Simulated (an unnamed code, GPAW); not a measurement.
## Second-order optical response of CdF2 (model structure)

Wanted: χ(2) of CdF2 (model structure) below and across the gap. The structure is a model built here, which may or may not match a known phase. The cell is first relaxed with the unnamed code.

Main program and level: GPAW 26.7.0; DFT, PBE, plane-wave PAW (GPAW data sets), scalar-relativistic, independent-particle second-harmonic generation.

### Step 1. The starting structure

The cell holds 3 atoms: 1 Cd and 2 F. Cell: a = 3.128 Å, b = 3.128 Å, c = 28.211 Å, α = 90.0°, β = 90.0°, γ = 90.0°. All Cl replaced by F in a single layer of CdCl2. Vacuum lies along c. The height across the vacuum is the one that the program set for its solve, not the one typed.

Structure file:

```cif
data_structure
_symmetry_space_group_name_H-M 'P 1'
_symmetry_Int_Tables_number 1
_cell_length_a 3.1281
_cell_length_b 3.1281
_cell_length_c 28.2114
_cell_angle_alpha 90.000
_cell_angle_beta 90.000
_cell_angle_gamma 90.000
_cell_volume 276.05
loop_
_atom_site_label
_atom_site_type_symbol
_atom_site_fract_x
_atom_site_fract_y
_atom_site_fract_z
_atom_site_occupancy
Cd1 Cd 0.00000 0.00000 0.33453 1
F2 F 0.50000 0.00000 0.29543 1
F3 F 0.00000 0.50000 0.37362 1
```

### Step 2. Relaxation

Spectra hang on bond lengths, so the cell is first brought to its minimum.

This step: DFT, PBE, plane-wave PAW, default files, scalar-relativistic, relaxation (unnamed code).

input.yaml reads:

```yaml
crystal:
  lattice:
    - [3.12810118, 0.0, 0.0]
    - [0.0, 3.12810118, 0.0]
    - [0.0, 0.0, 18.87485745]
  atoms:
    - { symbol: Cd, position: [0.0, 0.0, 0.5] }
    - { symbol: F, position: [0.5, 0.0, 0.44157016] }
    - { symbol: F, position: [0.0, 0.5, 0.55842984] }
  periodic: [true, true, false]
kpoints:
  mp_grid: { grid: [7, 7, 1] }
scf:
  occupations: { method: fermi_dirac, width: 0.05 }
hamiltonian:
  xc: pbe
output:
  forces: true
  stress: true
relax:
  f_tol: 0.02
  max_steps: 50
  cell: {}
```

The run is started by

```console
$ dft run input.yaml --threads 1 --pin off --max-ram 4096MiB --backend cpu --events-out ev --progress --plain --runs-dir out
```

Numbers of over 12 decimals in the logs are rounded to 6 here.

The program printed:

```text
[...]
--- Relaxed structure (13 steps of the walk, 13 accepted, 4 SCFs on fresh bases) ---
  F+E_penalty+E_count = -9871.50708530 eV   max|allowed force component| = 1.375e-3 eV/Å   (the final SCF, on the basis selected at the relaxed cell)
  cell:  # Å, volume = 420.7499 Å³
    - [3.861887, 0, 0]
    - [0, 3.861887, 0.0]
    - [0, 0.0, 28.211420]
  atoms:
    - { symbol: Cd, position: [0, 0, 0.334525] }
    - { symbol: F, position: [0.500000, 0, 0.301332] }
    - { symbol: F, position: [0, 0.500000, 0.367718] }
[key lines of the parts left out:]
SCF converged after 6 iterations
Free energy (F): -9871.507085 eV
Fermi energy:    -6.473575 eV
P = ½ c Tr σ = 0.0129 N/m
```

Wall time 75 s (1 thread of Arm Neoverse V2, shared host); peak memory 0.47 GiB.

With the open boundary the program solves in a cell lengthened to 28.2 Å along the normal; volumes below are of that cell.

Step by step:

```
step  energy less that of the first step (eV)  largest force component (eV/Å)  volume (Å³)
   1                                   0.0000                          4.5251       276.05
   2                                  -1.4026                          1.2588       303.74
   3                                  -1.6333                          0.3303       326.29
   4                                  -1.6527                          0.0777       342.06
   5                                  -1.6558                          0.0499       339.14
   6                                  -1.6564                          0.0001       338.69
  7*                                  -1.8131                          0.0069       338.69
   8                                  -1.8888                          0.0023       359.68
   9                                  -1.9148                          0.0601       391.03
  10                                  -1.9150                          0.0193       391.43
  11                                  -1.9149                          0.0002       391.59
 12*                                  -1.9861                          0.0001       391.59
  13                                  -1.9943                          0.0237       413.59
  14                                  -1.9924                          0.0004       417.28
 15*                                  -2.0088                          0.0003       417.28
  16                                  -2.0078                          0.0014       420.75
 17*                                  -2.0093                          0.0014       420.75
```

Relaxation steps marked * repeat the geometry before them on a plane-wave basis chosen anew for their cell, so energy and pressure can jump there.

Forces are held to the 8 operations that the run works with; a distortion that breaks them can't arise in this run.

```
cell as run  before  after   change
      a (Å)   3.128  3.862  +23.5 %
      b (Å)   3.128  3.862  +23.5 %
```

The atoms that moved most (Å, along periodic axes as changes of fractional coordinates times the final cell, across vacuum about the mean position):

```
atom     dx     dy      dz  length
  F3  0.000  0.000  -0.166   0.166
  F2  0.000  0.000   0.166   0.166
```

The relaxed structure:

```cif
data_structure
_symmetry_space_group_name_H-M 'P 1'
_symmetry_Int_Tables_number 1
_cell_length_a 3.8619
_cell_length_b 3.8619
_cell_length_c 28.2114
_cell_angle_alpha 90.000
_cell_angle_beta 90.000
_cell_angle_gamma 90.000
_cell_volume 420.75
loop_
_atom_site_label
_atom_site_type_symbol
_atom_site_fract_x
_atom_site_fract_y
_atom_site_fract_z
_atom_site_occupancy
Cd1 Cd 0.00000 0.00000 0.33453 1
F2 F 0.50000 0.00000 0.30133 1
F3 F 0.00000 0.50000 0.36772 1
```

The relaxation ends with a largest force component of 0.0014 eV/Å.

### Step 3. Ground state

The self-consistent density comes first; it also tells whether there is a gap, which decides the occupations and the need for a Drude term.

This step: DFT, PBE, plane-wave PAW (GPAW data sets), scalar-relativistic, ground state (GPAW 26.7.0).

The cell differs from the one that the last finished run ended in (c 28.211 → 18.875 Å).

gs.py reads:

```python
from ase import Atoms
from ase.dft.bandgap import bandgap
from gpaw import GPAW, PW, FermiDirac

atoms = Atoms(['Cd', 'F', 'F'],
              cell=[[3.861886697500, 0.000000000000, 0.000000000000],
                    [0.000000000000, 3.861886697500, 0.000000000000],
                    [0.000000000000, 0.000000000000, 18.874857450000]],
              scaled_positions=[[1.000000000000, 1.000000000000, 0.500000000000],
                                [0.500000000000, 0.000000000000, 0.450388016400],
                                [0.000000000000, 0.500000000000, 0.549611983600]],
              pbc=[True, True, False])
atoms.calc = GPAW(mode=PW(400), xc='PBE', kpts={'size': (6, 6, 1), 'gamma': True},
                  occupations=FermiDirac(0.05), maxiter=150, txt='gs.txt')
print('energy (eV)', atoms.get_potential_energy())
print('Fermi level (eV)', atoms.calc.get_fermi_level())
print('valence electrons', atoms.calc.get_number_of_electrons())
print('gap (eV)', bandgap(atoms.calc, output=None)[0])
print('direct gap (eV)', bandgap(atoms.calc, direct=True, output=None)[0])
atoms.calc.write('gs.gpw')
```

The run is started by

```console
$ OMP_NUM_THREADS=1 python gs.py
```

The program printed:

```text
__  _  _
 | _ |_)|_||  |
 |__||  | ||/\| - 26.7.0

Versions:
  Python: 3.12.14
  ASE:    3.29.0
  Numpy:  2.5.5
  Scipy:  1.18.1
  Libxc:  7.0.0

Input parameters:
  mode=PW(ecut=400.0),
  kpts=MonkhorstPack(size=(6, 6, 1), gamma=True),
  maxiter=150,
  occupations=Occupations(name='fermi-dirac', width=0.05, fixmagmom=False),
  xc=XC(name='PBE')

Diagonalizing LCAO Hamiltonian
Converting LCAO to pw mode
   .--------.
[...]
|         15 |         1.190 |     0.000 |
|         16 |         1.817 |     0.000 |

Gap: 3.766 eV
Transition (v -> c):
  (s=0, k=2, n=12, [0.17, 0.17, 0.00]) -> (s=0, k=0, n=13, [0.00, 0.00, 0.00])
Direct/indirect transitions are different
Direct gap: 3.903 eV
Transition at: (s=0, k=0, n=12, [0.00, 0.00, 0.00])
vacuum-level: 1.447  # V

--- standard output ---
energy (eV) -8.072911
Fermi level (eV) -5.724885
valence electrons 26.0
gap (eV) 3.766208
direct gap (eV) 3.902758
[key lines of the parts left out:]
Converged in 9 steps
Free energy:      -8.072911
dipole moment: (0.858693, 0.858693, -0.000041)  # |e|*Ang
```

Read-outs, printed or worked out from the files:

| Property | Result |
| --- | --- |
| energy | -8.073 eV |
| Fermi energy | -5.725 eV |
| gap on the k-mesh | 3.766 eV |
| direct gap on the mesh | 3.903 eV |
| electrons | 26 |

There is a gap, 3.77 eV on this mesh (points off the mesh can give less).

### Step 4. Momentum matrix elements

Second-order sums need momentum matrix elements between all pairs of bands on a mesh that isn't folded by the point group.

This step: DFT, PBE, plane-wave PAW (GPAW data sets), scalar-relativistic, bands at fixed density, momentum matrix elements (GPAW 26.7.0).

nlo.py reads:

```python
from ase.dft.bandgap import bandgap
from gpaw import GPAW, FermiDirac
from gpaw.nlopt.matrixel import make_nlodata

calc = GPAW('gs.gpw').fixed_density(kpts={'size': (14, 14, 1), 'gamma': True}, nbands=32, convergence={'bands': 26},
                                    occupations=FermiDirac(0.001), symmetry={'point_group': False, 'time_reversal': True}, txt='nlo.txt')
print('gap (eV)', bandgap(calc, output=None)[0])
print('direct gap (eV)', bandgap(calc, direct=True, output=None)[0])
print('top band over the Fermi level (eV)', min(calc.get_eigenvalues(kpt=k)[25] for k in range(len(calc.get_ibz_k_points()))) - calc.get_fermi_level())
calc.write('nlo.gpw', mode='all')
make_nlodata('nlo.gpw', ni=1, nf=26).write('mml.npz')
```

The run is started by

```console
$ OMP_NUM_THREADS=1 python nlo.py
```

The program printed:

```text
Diagonalizing LCAO Hamiltonian
Converting LCAO to pw mode
convergence criteria:
- Maximum integral of absolute [eigenst]ate change: 4e-08 eV^2 / valence electron
maximum number of iterations: 150

SCF iterations
|iter     |      energy | eigst |  dens |
|iter:   1||             | +2.70 |       |
|iter:   2||             | +1.30 |       |
|iter:   3||             | -0.00 |       |
[...]
|iter:   7||             | -5.74 |       |
|iter:   8||             | -6.89 |       |
|iter:   9||             | -7.46c|       |
SCF steps: 9
  __  _  _
 | _ |_)|_||  |
[...]
Versions:
  Python: 3.12.14
  ASE:    3.29.0
  Numpy:  2.5.5
  Scipy:  1.18.1
  Libxc:  7.0.0

Input parameters:
  mode=PW(ecut=400.0),
  convergence={'bands': 26},
  gpts=array([18, 18, 90]),
  kpts=MonkhorstPack(size=(14, 14, 1), gamma=True),
  maxiter=150,
  nbands=32,
  occupations=Occupations(name='fermi-dirac', width=0.001, fixmagmom=False),
  parallel={},
  symmetry=Symmetry(point_group=False),
  xc=XC(name='PBE')

--- standard output ---
gap (eV) 3.767327
direct gap (eV) 3.902758
top band over the Fermi level (eV) 11.851330
Calculating momentum matrix elements for spin channel 0.
```

### Step 5. Second-harmonic generation

χ(2) couples two photons to one and vanishes in a crystal with a centre of inversion.

This step: DFT, PBE, plane-wave PAW (GPAW data sets), scalar-relativistic, independent-particle second-harmonic generation (GPAW 26.7.0).

shg.py reads:

```python
import numpy as np
from gpaw.mpi import world
from gpaw.nlopt.basic import NLOData
from gpaw.nlopt.shg import get_shg

nlodata = NLOData.load('mml.npz', comm=world)
w = np.linspace(0.05, 6, 121)
for pol in ['xxz', 'zxx']:
    x = get_shg(nlodata, freqs=w, eta=0.1, pol=pol, eshift=1.0, gauge='lg', out_name=f'shg_{pol}.npy')
    np.savetxt(f'shg_{pol}.txt', np.c_[w, x[1].real * 1e12, x[1].imag * 1e12], fmt='%.5g', header='eV, Re and Im chi(2) in pm/V')
```

The run is started by

```console
$ OMP_NUM_THREADS=1 python shg.py
```

The program printed:

```text

--- standard output ---
Calculating SHG spectrum (in 1 cores).
Calculation in the lg gauge for element xxz.

Calculating SHG spectrum (in 1 cores).
Calculation in the lg gauge for element zxx.
```

Numbers from this step:

| Quantity | Value |
| --- | --- |
| largest chi(2) component at low energy | 1.119 nm pm/V |
| largest chi(2) at a resonance | 11.97 nm pm/V |

|χ(2)(−2ω;ω,ω)| against pump photon energy; values in nm pm/V:

```
pump photon energy (eV)   xxz    zxx
                    0.2  1.12  0.183
                    0.4  1.14  0.191
                    0.6  1.17  0.204
                    0.8  1.21  0.225
                    1.0  1.27  0.254
                    1.2  1.35  0.294
                    1.4  1.46  0.348
                    1.6  1.61  0.423
                    1.8  1.81  0.528
                    2.0  2.10  0.682
                    2.2  2.57  0.912
                    2.4  3.45   1.62
                    2.6  4.20   3.23
                    2.8  3.97   2.75
                    3.0  6.77   2.74
                    3.2  7.28   2.53
                    3.4  7.46   2.51
                    3.6  7.82   3.16
                    3.8  9.18   3.91
                    4.0  10.3   3.46
                    4.2  7.79   2.42
                    4.4  4.96   2.21
                    4.6  5.34   1.27
                    4.8  3.84   8.18
                    5.0  1.35   11.7
                    5.2  5.61   9.38
                    5.4  2.54   9.53
                    5.6  2.67   8.10
                    5.8  3.40   6.88
                    6.0  1.44   7.11
```

### Step 6. Shift current

The shift current is the intrinsic part of the bulk photovoltaic effect.

This step: DFT, PBE, plane-wave PAW (GPAW data sets), scalar-relativistic, independent-particle shift current (GPAW 26.7.0).

shift.py reads:

```python
import numpy as np
from ase.units import Ha
from gpaw.mpi import world
from gpaw.nlopt.basic import NLOData
from gpaw.nlopt.shift import get_shift

nlodata = NLOData.load('mml.npz', comm=world)
w = np.linspace(0.0, 8, 121)
for pol in ['xxz', 'zxx']:
    x = get_shift(nlodata, freqs=w, eta=0.05, pol=pol, eshift=1.0 / Ha, Etol=0.01, out_name=f'shift_{pol}.npy')
    np.savetxt(f'shift_{pol}.txt', np.c_[w, x[1].real * 1e6], fmt='%.5g', header='eV, sigma in uA/V^2')
```

The run is started by

```console
$ OMP_NUM_THREADS=1 python shift.py
```

The program printed:

```text

--- standard output ---
Calculating shift current (in 1 cores).
Calculation for element xxz.

Calculating shift current (in 1 cores).
Calculation for element zxx.
```

Read-outs, printed or worked out from the files:

* largest shift conductivity in size: 2.029 nm uA/V²

Shift-current conductivity against photon energy; values in nm uA/V²:

```
photon energy (eV)       xxz       zxx
              0.50    1.4e-4    2.6e-5
              0.75    2.1e-4    4.1e-5
              1.00    2.8e-4    5.6e-5
              1.25    3.4e-4    7.4e-5
              1.50    3.9e-4    9.4e-5
              1.75    4.3e-4    1.2e-4
              2.00    4.4e-4    1.5e-4
              2.25    4.4e-4    1.8e-4
              2.50    3.8e-4    2.3e-4
              2.75    2.7e-4    2.9e-4
              3.00    4.2e-5    3.7e-4
              3.25   -3.7e-4    4.9e-4
              3.50  -0.00110    6.7e-4
              3.75  -0.00249    9.5e-4
              4.00  -0.00528   0.00143
              4.25   -0.0120   0.00240
              4.50   -0.0340   0.00489
              4.75    -0.200    0.0161
              5.00     -1.77     0.190
              5.25      1.14     0.275
              5.50    -0.219    0.0703
              5.75     0.618   -0.0577
              6.00    -0.233  -0.00608
              6.25     -1.03    -0.201
              6.50     0.555   -0.0964
              6.75    -0.310    -0.118
              7.00     0.199     0.161
              7.25     0.275     0.242
              7.50     0.390     0.269
              7.75     0.195     0.666
              8.00     0.393     0.316
```

### Step 7. Scissors in SHG of 2 eV

The gap is opened by hand; the transitions move up and the static response falls.

This step: DFT, PBE, plane-wave PAW (GPAW data sets), scalar-relativistic, independent-particle second-harmonic generation (GPAW 26.7.0).

shg.py reads:

```python
import numpy as np
from gpaw.mpi import world
from gpaw.nlopt.basic import NLOData
from gpaw.nlopt.shg import get_shg

nlodata = NLOData.load('mml.npz', comm=world)
w = np.linspace(0.05, 6, 121)
for pol in ['xxz', 'zxx']:
    x = get_shg(nlodata, freqs=w, eta=0.2, pol=pol, eshift=2.0, gauge='lg', out_name=f'shg_{pol}.npy')
    np.savetxt(f'shg_{pol}.txt', np.c_[w, x[1].real * 1e12, x[1].imag * 1e12], fmt='%.5g', header='eV, Re and Im chi(2) in pm/V')
```

The run is started by

```console
$ OMP_NUM_THREADS=1 python shg.py
```

The program printed:

```text

--- standard output ---
Calculating SHG spectrum (in 1 cores).
Calculation in the lg gauge for element xxz.

Calculating SHG spectrum (in 1 cores).
Calculation in the lg gauge for element zxx.
```

Read-outs, printed or worked out from the files:

| Item | Value |
| --- | --- |
| largest chi(2) component at low energy | 0.8180 nm pm/V |
| largest chi(2) at a resonance | 6.221 nm pm/V |

|χ(2)(−2ω;ω,ω)| against pump photon energy; values in nm pm/V:

```
pump photon energy (eV)    xxz    zxx
                    0.2  0.821  0.124
                    0.4  0.830  0.128
                    0.6  0.845  0.135
                    0.8  0.868  0.146
                    1.0  0.898  0.161
                    1.2  0.938  0.180
                    1.4  0.989  0.206
                    1.6   1.05  0.240
                    1.8   1.14  0.284
                    2.0   1.25  0.342
                    2.2   1.40  0.422
                    2.4   1.60  0.535
                    2.6   1.89  0.705
                    2.8   2.34   1.01
                    3.0   2.93   1.70
                    3.2   3.15   1.98
                    3.4   3.84   1.99
                    3.6   4.87   2.03
                    3.8   5.17   2.15
                    4.0   5.33   2.49
                    4.2   5.80   2.66
                    4.4   6.21   2.52
                    4.6   5.74   2.35
                    4.8   4.43   2.09
                    5.0   3.84   1.78
                    5.2   3.41   1.94
                    5.4   2.33   3.85
                    5.6  0.835   4.89
                    5.8  0.986   5.49
                    6.0   1.43   6.22
```

The low-energy χ(2) xxz goes from 1.12 to 0.818 nm pm/V.

### Step 8. Summary of results

```
largest chi(2) component at low energy (second-harmonic generation, xxz, scissors 1 eV) : 1.12 nm pm/V
largest shift conductivity in size (shift current, scissors 1 eV)                       : 2.03 nm uA/V²
largest chi(2) component at low energy (scissors in SHG of 2 eV, xxz)                   : 0.818 nm pm/V
```

In words: χ(2) at low energy, read on the largest component that both runs hold, moves in “scissors in SHG of 2 eV” (-27 %). The largest component at low energy is 1.12 nm pm/V with a scissors shift of 1 eV; the highest resonance of the components run reaches 12 nm pm/V on the program's fine grid, a height that hangs on mesh and broadening. Heights and fine structure depend on the k-mesh and the broadening typed. These are independent-particle sums without local fields or excitons; the scissors shift is typed, and χ(2) falls as the gap grows. The scripts print values over the cell's volume; the tables give them times the cell height, 1.89 nm. Far below the gap xxz and zxx should agree (Kleinman symmetry); they don't here, so these values are doubtful.

[Machine, clock and banner lines and Python warnings are left out of the logs.]

[Logs are printed without paths, hosts, clocks, repeated set-up lines and the standing remarks that a program may print on its own settings, such as how far it seeks lower states.]

[Hosts, paths, dates, database ids (printed as entryN), source tags and the programs' standing remarks are cut or masked in the printed files.]
